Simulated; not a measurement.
# Preparing CaWO4 (I4_1/a) as a host crystal, part 2 of 2

Aim: the runs on the perfect crystal CaWO4 (I4_1/a) that a defect calculation needs first.

Plane-wave PAW DFT, PBEsol; single point of the host's primitive cell on a dense mesh (the session's first sound run).

So far: The starting structure; Primitive cell on a dense mesh; Self-consistent run; Defect free supercell relaxed from its symmetric sites.

### Step 5. Defect free supercell relaxed from displaced atoms

This step: plane-wave PAW DFT, PBEsol; relaxation of the defect-free supercell from random displacements, a test of the host's stability.

The input, pristine.rattled/input.yaml:

```yaml
crystal:
  lattice:
    - [5.223041284, 5.223041284, 0.0]
    - [-5.223041284, 5.223041284, 0.0]
    - [0.0, 0.0, 11.2548005346]
  atoms:
    - { symbol: Ca, position: [0.25, 0.25, 0.75] }
    - { symbol: Ca, position: [0.25, 0.75, 0.25] }
    - { symbol: Ca, position: [0.75, 0.25, 0.25] }
    - { symbol: Ca, position: [0.75, 0.75, 0.75] }
    - { symbol: Ca, position: [0.0, 0.0, 0.5] }
    - { symbol: Ca, position: [0.0, 0.5, 0.0] }
    - { symbol: Ca, position: [0.5, 0.0, 0.0] }
    - { symbol: Ca, position: [0.5, 0.5, 0.5] }
    - { symbol: W, position: [0.25, 0.25, 0.25] }
    - { symbol: W, position: [0.25, 0.75, 0.75] }
    - { symbol: W, position: [0.75, 0.25, 0.75] }
    - { symbol: W, position: [0.75, 0.75, 0.25] }
    - { symbol: W, position: [0.0, 0.0, 0.0] }
    - { symbol: W, position: [0.0, 0.5, 0.5] }
    - { symbol: W, position: [0.5, 0.0, 0.5] }
    - { symbol: W, position: [0.5, 0.5, 0.0] }
    - { symbol: O, position: [0.0429820986, 0.1987050332, 0.9130274273] }
    - { symbol: O, position: [0.0429820986, 0.6987050332, 0.4130274273] }
    - { symbol: O, position: [0.5429820986, 0.1987050332, 0.4130274273] }
    - { symbol: O, position: [0.5429820986, 0.6987050332, 0.9130274273] }
    - { symbol: O, position: [0.4570179014, 0.3012949668, 0.9130274273] }
    - { symbol: O, position: [0.4570179014, 0.8012949668, 0.4130274273] }
    - { symbol: O, position: [0.9570179014, 0.3012949668, 0.4130274273] }
    - { symbol: O, position: [0.9570179014, 0.8012949668, 0.9130274273] }
    - { symbol: O, position: [0.2070179014, 0.0512949668, 0.3369725727] }
    - { symbol: O, position: [0.2070179014, 0.5512949668, 0.8369725727] }
    - { symbol: O, position: [0.7070179014, 0.0512949668, 0.8369725727] }
    - { symbol: O, position: [0.7070179014, 0.5512949668, 0.3369725727] }
    - { symbol: O, position: [0.2929820986, 0.4487050332, 0.3369725727] }
    - { symbol: O, position: [0.2929820986, 0.9487050332, 0.8369725727] }
    - { symbol: O, position: [0.7929820986, 0.4487050332, 0.8369725727] }
    - { symbol: O, position: [0.7929820986, 0.9487050332, 0.3369725727] }
    - { symbol: O, position: [0.0512949668, 0.2929820986, 0.1630274273] }
    - { symbol: O, position: [0.0512949668, 0.7929820986, 0.6630274273] }
    - { symbol: O, position: [0.5512949668, 0.2929820986, 0.6630274273] }
    - { symbol: O, position: [0.5512949668, 0.7929820986, 0.1630274273] }
    - { symbol: O, position: [0.4487050332, 0.2070179014, 0.1630274273] }
    - { symbol: O, position: [0.4487050332, 0.7070179014, 0.6630274273] }
    - { symbol: O, position: [0.9487050332, 0.2070179014, 0.6630274273] }
    - { symbol: O, position: [0.9487050332, 0.7070179014, 0.1630274273] }
    - { symbol: O, position: [0.1987050332, 0.4570179014, 0.5869725727] }
    - { symbol: O, position: [0.1987050332, 0.9570179014, 0.0869725727] }
    - { symbol: O, position: [0.6987050332, 0.4570179014, 0.0869725727] }
    - { symbol: O, position: [0.6987050332, 0.9570179014, 0.5869725727] }
    - { symbol: O, position: [0.3012949668, 0.0429820986, 0.5869725727] }
    - { symbol: O, position: [0.3012949668, 0.5429820986, 0.0869725727] }
    - { symbol: O, position: [0.8012949668, 0.0429820986, 0.0869725727] }
    - { symbol: O, position: [0.8012949668, 0.5429820986, 0.5869725727] }
basis:
  ecutwfc: 420
  xc_grid: 2
hamiltonian:
  xc: pbesol
kpoints:
  mp_grid: { grid: [1, 1, 1] }
scf:
  occupations: { method: fermi_dirac, width: 0.01 }
  max_iter: 80
output:
  forces: true
relax:
  f_tol: 0.01
  max_steps: 120
  random_displacement: { amplitude: 0.08, seed: 57 }
checkpoint:
  write: "../pristine.rattled.run"
  compress: false
  write_wavefunctions: false
  write_every: 100000
```

The run is started by

```bash
dft run input.yaml --threads 4 --pin off --max-ram 7536MiB --backend cpu --events-out ev --progress --plain --runs-dir out
```

Numbers of over 12 decimals in the logs are rounded to 6 here.

The log of the run:

```text
[...]
Crystal: 48 atoms, lattice volume = 614.066 Å³
Basis set: ecut = 420 eV, 12061 PW (Γ), exchange–correlation on 100×100×160 points (8 copies of the dense FFT grid, shifted against one another)
Bands: 240, of which v1, the nominal top of the filled ones, is band 192 counted from 1 (191 counted from 0)
Symmetry: 1 space group operations
k-points: 1
[...]
SCF iter   1: F=—  HF=-114393.545028 eV  |F-HF|=—  |Δ(HF+E_count)|=         —  Δρ=1.54e-2  dr2=1.25e0  ethr=1.77e-3  ⟨swp⟩=6.0  Hψ=1013  notcnv=0  defer=16
[...]
SCF iter   8: F=-114393.264109 eV  HF=-114393.264109 eV  |F-HF|=5.76e-7  |Δ(HF+E_count)|=   4.52e-6  Δρ=1.31e-5  dr2=1.11e-6  ethr=6.51e-10  ⟨swp⟩=4.0  Hψ=714  notcnv=0
SCF 1 converged in 8 iterations: F = -114393.264109 eV  dr2 = 1.11e-6
[...]
relax step   1: F+E_penalty+E_count = -114393.26410947 eV  Δ(F+E_penalty+E_count) = +0.000e0 eV  max|allowed force component| = 7.304e0 eV/Å  Δτ_max = 0.0000 Å  (8 SCF iters, dr2 threshold 2.50e-6 eV, accepted)
[...]
relax step   2: F+E_penalty+E_count = -114395.69524511 eV  Δ(F+E_penalty+E_count) = -2.431e0 eV  max|allowed force component| = 1.592e0 eV/Å  Δτ_max = 0.1940 Å  (7 SCF iters, dr2 threshold 1.00e-4 eV, accepted)
relax step   3: F+E_penalty+E_count = -114396.38425228 eV  Δ(F+E_penalty+E_count) = -6.890e-1 eV  max|allowed force component| = 6.246e-2 eV/Å  Δτ_max = 0.1931 Å  (7 SCF iters, dr2 threshold 1.00e-4 eV, accepted)
relax step   4: F+E_penalty+E_count = -114396.38425599 eV  Δ(F+E_penalty+E_count) = -3.705e-6 eV  max|allowed force component| = 6.223e-2 eV/Å  Δτ_max = 0.0000 Å  (4 SCF iters, accepted)
relax step   5: F+E_penalty+E_count = -114396.38930443 eV  Δ(F+E_penalty+E_count) = -5.048e-3 eV  max|allowed force component| = 7.116e-3 eV/Å  Δτ_max = 0.0151 Å  (7 SCF iters, dr2 threshold 2.42e-7 eV, accepted)
iter 1 solved again at ethr=1.94e-11 eV; its pass at ethr=3.10e-3 eV (dr2=7.46e-8 eV) is discarded
[...]
SCF iter   3: F=-114396.389304 eV  HF=-114396.389304 eV  |F-HF|=5.60e-9  |Δ(HF+E_count)|=   2.01e-8  Δρ=1.40e-6  dr2=1.42e-8  ethr=9.08e-12  ⟨swp⟩=2.0  Hψ=562  notcnv=0
SCF 6 converged in 3 iterations: F = -114396.389304 eV  dr2 = 1.42e-8
relax step   6: F+E_penalty+E_count = -114396.38930445 eV  Δ(F+E_penalty+E_count) = -1.234e-8 eV  max|allowed force component| = 7.108e-3 eV/Å  Δτ_max = 0.0000 Å  (3 SCF iters, accepted)
SCF converged after 3 iterations
Free energy (F): -114396.389304 eV
[...]
Internal energy: -114396.389304 eV  (E = F + TS)
E sigma→0 (E₀):  -114396.389304 eV
Fermi energy:    9.490530 eV
[...]
--- Forces (eV/Å), atoms counted from 1 ---
  atom   1  Ca     0.00020903    -0.00059156     0.00199763
  atom   2  Ca    -0.00225785    -0.00148074    -0.00227233
  atom   3  Ca    -0.00135782     0.00078340     0.00075293
  atom   4  Ca     0.00100051    -0.00074571     0.00215439
  atom   5  Ca    -0.00200224     0.00008354    -0.00313060
  atom   6  Ca    -0.00293718     0.00004175    -0.00110093
  atom   7  Ca     0.00043555     0.00049487    -0.00088579
  atom   8  Ca     0.00108816     0.00177233    -0.00464032
  atom   9  W     -0.00134921    -0.00252734    -0.00710798
  atom  10  W     -0.00013550     0.00015946     0.00467397
  atom  11  W     -0.00004234     0.00187820     0.00487087
  atom  12  W      0.00129665     0.00265421    -0.00663545
  atom  13  W      0.00112173    -0.00315146    -0.00074928
  atom  14  W      0.00184477     0.00247784     0.00540501
  atom  15  W      0.00118199     0.00387823    -0.00077181
  atom  16  W      0.00658707     0.00237776     0.00260237
  atom  17  O     -0.00074564    -0.00553661     0.00249880
  atom  18  O      0.00266782    -0.00428106     0.00198607
  atom  19  O      0.00019142    -0.00355987     0.00109920
  atom  20  O     -0.00196419     0.00137435     0.00053236
  atom  21  O     -0.00143831     0.00227363     0.00225986
  atom  22  O      0.00044772     0.00051103    -0.00243495
  atom  23  O      0.00235318    -0.00095709    -0.00178624
  atom  24  O     -0.00401009     0.00595918     0.00364451
  atom  25  O      0.00083647     0.00217978    -0.00052167
  atom  26  O     -0.00267350     0.00504283    -0.00084962
  atom  27  O     -0.00259685     0.00375042    -0.00521101
  atom  28  O      0.00164973    -0.00095742     0.00116062
  atom  29  O     -0.00131420     0.00310332     0.00517091
  atom  30  O      0.00021166    -0.00106448    -0.00063445
  atom  31  O      0.00158454    -0.00403412    -0.00358185
  atom  32  O      0.00311036    -0.00366172    -0.00062183
  atom  33  O      0.00385785     0.00062938     0.00425491
  atom  34  O      0.00146786    -0.00075779     0.00110356
  atom  35  O      0.00021741     0.00115350     0.00254697
  atom  36  O      0.00517104     0.00213576     0.00075710
  atom  37  O     -0.00337270    -0.00161322     0.00392528
  atom  38  O     -0.00241135    -0.00367147     0.00017769
  atom  39  O      0.00069659    -0.00170699    -0.00442926
  atom  40  O     -0.00178895    -0.00309584     0.00018906
  atom  41  O     -0.00353372    -0.00229067    -0.00659242
  atom  42  O     -0.00006673     0.00083949     0.00189394
  atom  43  O     -0.00473393    -0.00015711    -0.00344021
  atom  44  O     -0.00250182    -0.00132063    -0.00024295
  atom  45  O      0.00134648    -0.00055416     0.00229446
  atom  46  O      0.00281864    -0.00120795     0.00010087
  atom  47  O     -0.00012131     0.00221452     0.00224589
  atom  48  O     -0.00005247     0.00112834    -0.00265954
  max |Σ_I F_I| component: 2.79e-5 eV/Å
--- Relaxed structure (6 steps of the walk, 6 accepted, 0 SCFs on fresh bases) ---
  F+E_penalty+E_count = -114396.38930445 eV   max|allowed force component| = 7.108e-3 eV/Å
  atoms:
    - { symbol: Ca, position: [0.250752, 0.249614, 0.750882] }
    - { symbol: Ca, position: [0.250763, 0.749708, 0.250944] }
    - { symbol: Ca, position: [0.750757, 0.249710, 0.250883] }
    - { symbol: Ca, position: [0.750764, 0.749667, 0.750891] }
    - { symbol: Ca, position: [0.000791, -0.000220, 0.500978] }
    - { symbol: Ca, position: [0.000750, 0.499602, 0.000932] }
    - { symbol: Ca, position: [0.500670, -0.000447, 0.000924] }
    - { symbol: Ca, position: [0.500702, 0.499673, 0.500993] }
    - { symbol: W, position: [0.250728, 0.249716, 0.250887] }
    - { symbol: W, position: [0.250755, 0.749506, 0.750848] }
    - { symbol: W, position: [0.750721, 0.249564, 0.750975] }
    - { symbol: W, position: [0.750678, 0.749840, 0.251009] }
    - { symbol: W, position: [0.000702, -0.000446, 0.000787] }
    - { symbol: W, position: [0.000745, 0.499876, 0.500949] }
    - { symbol: W, position: [0.500809, -0.000203, 0.500943] }
    - { symbol: W, position: [0.500682, 0.499530, 0.000864] }
    - { symbol: O, position: [0.045113, 0.197902, 0.913895] }
    - { symbol: O, position: [0.044961, 0.698156, 0.413942] }
    - { symbol: O, position: [0.544979, 0.198050, 0.413903] }
    - { symbol: O, position: [0.544974, 0.697808, 0.913911] }
    - { symbol: O, position: [0.456487, 0.301217, 0.913876] }
    - { symbol: O, position: [0.456503, 0.801503, 0.414009] }
    - { symbol: O, position: [0.956500, 0.301596, 0.414002] }
    - { symbol: O, position: [0.956536, 0.801160, 0.913848] }
    - { symbol: O, position: [0.206388, 0.051450, 0.337847] }
    - { symbol: O, position: [0.206517, 0.551192, 0.837815] }
    - { symbol: O, position: [0.706591, 0.051258, 0.837995] }
    - { symbol: O, position: [0.706456, 0.551550, 0.337973] }
    - { symbol: O, position: [0.294977, 0.448016, 0.337833] }
    - { symbol: O, position: [0.294953, 0.947767, 0.837844] }
    - { symbol: O, position: [0.794895, 0.447854, 0.837962] }
    - { symbol: O, position: [0.794957, 0.948197, 0.337936] }
    - { symbol: O, position: [0.052430, 0.293990, 0.163917] }
    - { symbol: O, position: [0.052512, 0.793885, 0.663846] }
    - { symbol: O, position: [0.552502, 0.293755, 0.663899] }
    - { symbol: O, position: [0.552353, 0.794062, 0.164051] }
    - { symbol: O, position: [0.448967, 0.205421, 0.163855] }
    - { symbol: O, position: [0.449160, 0.705488, 0.663924] }
    - { symbol: O, position: [0.949093, 0.205453, 0.664080] }
    - { symbol: O, position: [0.948918, 0.705498, 0.164006] }
    - { symbol: O, position: [0.199037, 0.455594, 0.587961] }
    - { symbol: O, position: [0.198925, 0.955337, 0.087806] }
    - { symbol: O, position: [0.698931, 0.455362, 0.087907] }
    - { symbol: O, position: [0.699119, 0.955538, 0.587921] }
    - { symbol: O, position: [0.302435, 0.044049, 0.587821] }
    - { symbol: O, position: [0.302425, 0.543972, 0.087826] }
    - { symbol: O, position: [0.802463, 0.043832, 0.087797] }
    - { symbol: O, position: [0.802454, 0.543931, 0.587958] }
```

Run time: 10 s. Hardware: 4 threads of Intel Xeon Platinum 8488C (Sapphire Rapids), shared host; peak memory 0.84 GiB.

Step by step:

```csv
step,energy less that of the first step (eV),largest force component (eV/Å)
1,0.0000,7.3043
2,-2.4311,1.5924
3,-3.1201,0.0625
4,-3.1201,0.0622
5,-3.1252,0.0071
6,-3.1252,0.0071
```

The atoms that moved most (Å, from the sites as typed, ahead of the random displacement, the mean shift of all atoms taken out):

```csv
atom,dx,dy,dz,length
O17,0.010,0.005,-0.001,0.011
O42,0.004,-0.010,-0.001,0.011
O45,-0.005,0.009,-0.001,0.011
O36,-0.006,0.009,0.001,0.011
O25,-0.010,-0.005,0.000,0.011
O43,0.004,-0.010,0.000,0.011
O28,-0.010,-0.004,0.001,0.011
O23,-0.010,-0.003,0.001,0.010
```

The relaxation ends 65 meV an atom lower than the displaced start, with a largest force component of 0.0071 eV/Å.

### Step 6. Outcome

- supercell relaxed in its symmetry less the displaced and relaxed one: 0.000 eV
- energy an atom at the zone centre alone less that on the dense mesh: 0.015 eV

**Reading.** Step 5: The energy fell by 3.125 eV from the randomly displaced start; against the sites as typed, O17 ends farthest off, by 0.01 Å, once the mean shift is taken out. The displaced cell ends within 0.01 eV of the symmetric one relaxed in its symmetry, so no lower structure shows in this supercell. All at zero temperature.

[Logs are printed without paths, hosts, clocks, repeated set-up lines and the standing remarks that a program may print on its own settings, such as how far it seeks lower states.]

[Hosts, paths, dates, database ids (printed as entryN), source tags and the programs' standing remarks are cut or masked in the printed files.]

[Runs of the host that timed out are not shown.]

[For some hosts the program warned that the k-mesh of the response run may be too coarse for force constants and the static dielectric constant; such warnings are not always shown.]
